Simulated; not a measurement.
# Molecular dynamics of bare MgSe nanocube (64 atoms), part 2 of 2

How do the atoms of bare MgSe nanocube (64 atoms) move, and what local order do they keep?

Kohn-Sham DFT, PBE, PAW (set soft_2, large core), plane waves.

So far. Step 2 (Dynamics started at 300 K): Over the second half of 130 fs the temperature averages 461 K, falling from about 587 to 299 K (means over the first and last quarter of that half). The conserved energy stays within 0.10 meV/atom, peak to peak. From first frame to last Mg has the largest mean square displacement, 0.16 Å² at the end; the farthest move is 0.99 Å. The mean temperature of 461 K lies well off the 300 K of the input, so the thermostat hasn't yet brought the run to equilibrium.

The database entry behind the starting cell differs from later determinations by our own check (0.1 to 0.3 % short, probably kX units), so it need not match the best structure at ambient conditions.

## 4. Single point at the last frame

The last frame is solved once more, with the analyses that the dynamics left out.

Contents of input.yaml:

```yaml
crystal:
  lattice:
    - [20.1765, 0.0, 0.0]
    - [0.0, 20.1765, 0.0]
    - [0.0, 0.0, 20.1765]
  atoms:
    - { symbol: Se, position: [0.30066, 0.30154, 0.29885] }
    - { symbol: Se, position: [0.28973, 0.28988, 0.5494] }
    - { symbol: Mg, position: [0.30973, 0.30679, 0.42809] }
    - { symbol: Mg, position: [0.30964, 0.32544, 0.67629] }
    [... 54 atom lines left out ...]
    - { symbol: Mg, position: [0.69035, 0.42803, 0.69461] }
    - { symbol: Se, position: [0.70416, 0.55928, 0.71666] }
    - { symbol: Se, position: [0.70783, 0.69563, 0.30049] }
    - { symbol: Mg, position: [0.69725, 0.6952, 0.42373] }
    - { symbol: Se, position: [0.70961, 0.70546, 0.54943] }
    - { symbol: Mg, position: [0.67288, 0.67742, 0.6716] }
kpoints:
  mp_grid: { grid: [1, 1, 1] }
hamiltonian:
  xc: pbe
  pseudopotentials: { kind: paw, core: large }
scf:
  occupations: { method: fermi_dirac, width: 0.025 }
output:
  forces: true
  populations: true
  dos:
    method: { smearing: { sigma: 0.1 } }
    de: 0.1
    projected: { site_lists: { Mg: [Mg], Se: [Se] } }
  eigenvalues: true
  write_density: true
  write_potential: true
  volumetric_format: npy
  elf: true
```

The run is started by

```
dft run input.yaml --threads 8 --pin off --max-ram 15872MiB --backend cpu --events-out ev --progress --plain --runs-dir out
```

Numbers of over 12 decimals in the logs are rounded to 6 here.

Output:

```text
[...]
Crystal: 64 atoms, lattice volume = 8213.675 Å³
Basis set: ecut = 420 eV, 160467 PW (Γ), exchange–correlation on 270×270×270 points (8 copies of the dense FFT grid, shifted against one another)
Bands: 320, of which v1, the nominal top of the filled ones, is band 256 counted from 1 (255 counted from 0)
Symmetry: 1 space group operations
[...]
k-points: 1
[...]
SCF iter   1: F=—  HF=-144140.709177 eV  |F-HF|=—  |Δ(HF+E_count)|=         —  Δρ=1.61e-2  dr2=5.28e1  ethr=3.10e-3  ⟨swp⟩=10.0  Hψ=1684  notcnv=0  defer=44
[...]
SCF iter  11: F=-144123.012733 eV  HF=-144123.012733 eV  |F-HF|=3.29e-9  |Δ(HF+E_count)|=   1.25e-8  Δρ=6.66e-7  dr2=5.72e-8  ethr=1.95e-11  ⟨swp⟩=26.0  Hψ=3550  notcnv=0
SCF 1 converged in 11 iterations: F = -144123.012733 eV  dr2 = 5.72e-8
[...]
WARN: The output density's exchange-correlation potential varies sharply where the density is thin. Do not read a vacuum level from v_tot or v_xc, or from such a field of the output density. On a cell that repeats whose density bears no net charge and no dipole along the vacuum's axis use v_es (v_loc + v_h of the components); [...]
SCF converged after 11 iterations
Free energy (F): -144123.012733 eV
[...]
Internal energy: -144123.012733 eV  (E = F + TS)
E sigma→0 (E₀):  -144123.012733 eV
Fermi energy:    -2.480434 eV
[...]
--- Forces (eV/Å), atoms counted from 1 ---
  atom   1  Se     0.12210606     0.04266406     0.24167497
  atom   2  Se     0.21703027     0.39731762     1.80692820
  atom   3  Mg     0.14874210     0.31933724    -0.47450188
  atom   4  Mg     0.46648255     0.23070694    -0.47387560
  atom   5  Se     0.26425508     1.44366698     0.13754161
  atom   6  Mg     0.31500152    -0.31172749    -0.05537390
  atom   7  Se     0.06102523    -1.03580522    -1.18938773
  atom   8  Se     0.21264234     1.36322651     1.07500729
  atom   9  Mg     0.42862471    -0.75376644     0.92153733
  atom  10  Mg     0.27607162     0.60786763    -0.26596461
  atom  11  Se     0.43231055    -1.54128160    -0.14936081
  atom  12  Mg     0.46106837     0.44698536    -0.51804330
  atom  13  Mg     0.62925789    -0.29592046     0.28098168
  atom  14  Se     0.27330692    -0.00437885    -1.02184926
[...]
atom  63  Se    -0.30741066    -0.08835695     1.59876516
  atom  64  Mg    -0.03654828    -0.09803485     0.20747561
  max |Σ_I F_I| component: 4.33e-5 eV/Å
--- Band table (eV) ---
[...]
--- Löwdin populations: 64 sites ---
  site symbol       q [e]
     0     Se      7.1286
     1     Se      7.2077
     2     Mg      8.5878
[...]
63     Mg      8.6005
  spilling = 0.011233 (of n_electrons = 512.000000)
```

Run time: 53 s. Hardware: 8 threads of Arm Neoverse V2, shared host; peak memory 7.2 GiB; 6.6 min of CPU time.

The program notes that the exchange-correlation potential is rough where the density is thin.

Numbers from this run:

```yaml
free_energy: -144123.0127 eV
free_energy_per_atom: -2251.9221 eV/atom
scf_cycles: 11
r_m_s_force_component: 0.6627 eV/Å
longest_force: 1.944 eV/Å
fermi_energy: -2.48 eV
spacing_of_highest_filled_and_lowest_empty_level: 1.949 eV
spilling_of_the_projection: 0.01123
```

Neighbours are counted within 3.43 Å (Mg-Se), the cutoffs taken from the dynamics.

Length of the force by element and coordination:

```csv
element,coordination,atoms,mean length of the force (eV/Å),spread,least,most
Mg,all,32,0.667,0.355,0.131,1.78
Mg,3,4,0.560,0.203,0.232,0.75
Mg,4,12,0.742,0.388,0.413,1.78
Mg,5,12,0.771,0.294,0.459,1.44
Mg,6,4,0.236,0.0929,0.131,0.385
Se,all,32,1.37,0.441,0.274,1.94
Se,3,4,0.483,0.155,0.274,0.696
Se,4,12,1.49,0.314,1.03,1.86
Se,5,12,1.57,0.307,0.945,1.94
Se,6,4,1.30,0.0731,1.19,1.37
```

Löwdin charges by element and coordination (they lack the spilled electrons, 0.090 e an atom on average):

```csv
element,coordination,atoms,mean charge (e),spread,least,most
Mg,all,32,1.40,0.014,1.37,1.43
Mg,3,4,1.41,0.0105,1.40,1.43
Mg,4,12,1.41,0.0089,1.39,1.42
Mg,5,12,1.41,0.0088,1.39,1.42
Mg,6,4,1.37,0.0046,1.37,1.38
Se,all,32,-1.22,0.0499,-1.29,-1.11
Se,3,4,-1.13,0.0158,-1.15,-1.11
Se,4,12,-1.20,0.0168,-1.23,-1.17
Se,5,12,-1.26,0.0158,-1.28,-1.22
Se,6,4,-1.28,0.0049,-1.29,-1.28
```

States in the cell by windows of 1 eV, zero at the Fermi level; the larger projections on atomic orbitals stand beside the total:

```csv
from (eV),to (eV),total,Se p,Mg s,Se s
-14,-13,3.5,0.0,0.9,2.5
-13,-12,47.8,0.4,4.1,43.1
-12,-11,12.7,0.1,0.5,12.1
-11,-6,0.0,0.0,0.0,0.0
-6,-5,2.6,1.8,0.6,0.1
-5,-4,40.0,30.6,7.3,1.4
-4,-3,29.6,25.3,2.9,0.6
-3,-2,52.9,48.2,2.1,0.5
-2,-1,62.6,59.9,0.7,0.2
-1,0,4.3,4.2,0.0,0.0
0,1,1.2,0.2,0.8,0.1
1,2,8.2,1.2,5.3,0.6
2,3,43.2,6.6,17.2,1.3
3,4,36.5,3.6,8.7,0.6
```

The stored curve holds about 256 of the 512 electrons; the rest, give or take the few that broadening carries across the Fermi level, lie in deeper levels below its range.

The levels nearest the highest filled one (over half full), pooled over k-points and spins:

```csv
level less the highest filled one (eV),occupation
-0.171,2
-0.146,2
-0.140,2
-0.0383,2
-0.0261,2
0,2
1.95,0
2.07,0
2.13,0
2.17,0
2.93,0
3.09,0
```

Valence density in the ac plane at fractional y = 0.434, with atoms of Mg and Se within 0.2 Å of it. It is the smooth field of the valence electrons, not physical close to the nuclei.

Ten steps, logarithmic in the rise over the least value, from '0' (0 e/Å³) to '9' (18 e/Å³), each cell a mean:
```
00000000000000000000000000000000000000000000
00000000000000000000000000000000000000000000
00000000000000000000000000000000000000000000
00000000000000000000000000000000000000000000
00000000000000000000000000000000000000000000
00000000000011111000000000122322100000000000
00000000001233332111478411232123211366300000
00000000001233332111488511123332111588500000
00000000000112211000111110001111000111110000
00000000000001342001233332112786101223332100
00000000000004897211232233212786111232233200
00000000000011232001123321111111001123322100
00000000000233332110013211123333210024410000
00000000001232233210169841233223311169940000
00000000000122322100013310122332110013210000
00000000000001354100111111101331001122211000
00000000000002798311233333216996112332332100
00000000000000121001233233212552011333332100
00000000000000000000112211000000000111110000
00000000000000000000000000000000000000000000
00000000000000000000000000000000000000000000
00000000000000000000000000000000000000000000
00000000000000000000000000000000000000000000
00000000000000000000000000000000000000000000
```
Columns run along a (16.0 Å, from fractional 0.04 to 0.83 of the cell), rows up along c (20.2 Å). Atoms in or near the plane, at fractional coordinates: Mg at (0.31, 0.31), Se at (0.28, 0.44), Mg at (0.30, 0.56), Mg at (0.56, 0.30), Se at (0.44, 0.28), Mg at (0.43, 0.43), Se at (0.56, 0.44), Mg at (0.57, 0.58), Se at (0.44, 0.56), Mg at (0.42, 0.70), Se at (0.56, 0.72), Se at (0.71, 0.29), Mg at (0.71, 0.44), Se at (0.72, 0.56) and more.

ELF in the ac plane at fractional y = 0.434, with atoms of Mg and Se within 0.2 Å of it. It is the smooth field of the valence electrons, not physical close to the nuclei.

Ten even steps from '0' (0.00) to '9' (0.89), each cell a mean:
```
00000000000000000000000000000000000000000000
00000000000000000000000000000000000000000000
00000000000000000000000000000000000000000000
00000000000000000011111000000000000000000000
12344332100000002456664310000000000000000000
56888876520000137898998741000000000000000000
79986699831333149950069831232000000000000000
78985588731333126897788612333100000000000000
46788875322345432245544322334554210000000000
01211221147986798402331157887899753100000000
00003333158930289602331169930289863100000000
23554432125899874224443125899998531000000000
68987798631122213688788631123222100000000000
79951179850243316981049950343400000000000000
57899887531112113689898631122111000000000000
01222221024677753212322135788875310000000000
00002433138974599414341389843798642000000000
00000010158962489711211489854899742100000000
00000000136899987420000257889886421000000000
00000000002344432100000012344432100000000000
00000000000000000000000000000000000000000000
00000000000000000000000000000000000000000000
00000000000000000000000000000000000000000000
00000000000000000000000000000000000000000000
```
Columns run along a (16.0 Å, from fractional 0.21 to 1.00 of the cell), rows up along c (20.2 Å). Atoms in or near the plane, at fractional coordinates: Mg at (0.31, 0.31), Se at (0.28, 0.44), Mg at (0.30, 0.56), Mg at (0.56, 0.30), Se at (0.44, 0.28), Mg at (0.43, 0.43), Se at (0.56, 0.44), Mg at (0.57, 0.58), Se at (0.44, 0.56), Mg at (0.42, 0.70), Se at (0.56, 0.72), Se at (0.71, 0.29), Mg at (0.71, 0.44), Se at (0.72, 0.56) and more.

Mean Löwdin charges: Mg +1.40, Se -1.22 e (they miss 1.1 % of the electrons, so they add up to more than the cell's charge). The largest share in the top eV of filled states is Se p (99 % of the projected weight), and in the lowest eV of empty states Mg s (74 % of the projected weight).

Local excerpt of 8 atoms (numbers count through the whole input) about Mg55, picked at random; x, y, z are measured from there.

```csv
atom,x,y,z,distance (Å),bonds,Löwdin charge (e),Fx,Fy,Fz (eV/Å)
Mg55,0.00,0.00,0.00,0.00,5,1.42,-0.64,-0.45,-0.28
Se58,0.29,2.46,0.24,2.48,5,-1.27,-0.09,1.30,-1.41
Se57,0.20,0.13,2.55,2.57,5,-1.26,-0.27,-1.20,1.34
Se51,0.08,-2.76,0.23,2.77,4,-1.23,0.08,0.03,-1.82
Se30,-2.86,0.12,0.03,2.87,6,-1.28,0.90,-0.74,-0.24
Se54,0.00,0.17,-2.97,2.98,4,-1.22,0.01,-1.22,0.13
Mg49,-0.54,-2.17,-2.23,3.16,3,1.43,-0.52,-0.17,0.01
Mg53,-0.14,2.58,-2.47,3.57,4,1.41,-0.49,1.07,0.53
```

The column of bonds counts only the pairs Mg-Se within 3.43 Å; other neighbours, such as metal atoms beside each other in a compound, aren't counted, and periodic images can show an atom twice.

## 5. Results

- mean temperature, second half: 461.1 K
- temperature swing, second half: 108.3 K
- slope of the conserved energy against time, by least squares: -0.4673 meV/atom/ps
- free energy per atom: -2251.9221 eV/atom
- r.m.s. force component: 0.6627 eV/Å
- gap (highest filled to lowest empty level): 1.949 eV
- wall time of the 2 DFT runs: 18 min

**Reading.** Over the second half of 130 fs the temperature averages 461 K, falling from about 587 to 299 K (means over the first and last quarter of that half). The conserved energy stays within 0.10 meV/atom, peak to peak. The mean temperature of 461 K lies well off the 300 K of the input, so the thermostat hasn't yet brought the run to equilibrium. The run spans 0.13 ps, too short for its means to be equilibrium values. Counting bonds as in the table, 38 % of Mg atoms have 4 and as many 5 and 38 % of Se atoms have 4 and as many 5 bonded neighbours. Between filled and empty levels lie 1.95 eV (at Γ alone); a semilocal functional tends to put such gaps too low.

[Logs are printed without paths, hosts, clocks, repeated set-up lines and the standing remarks that a program may print on its own settings, such as how far it seeks lower states.]

[Hosts, paths, dates, database ids (printed as entryN), source tags and the programs' standing remarks are cut or masked in the printed files.]
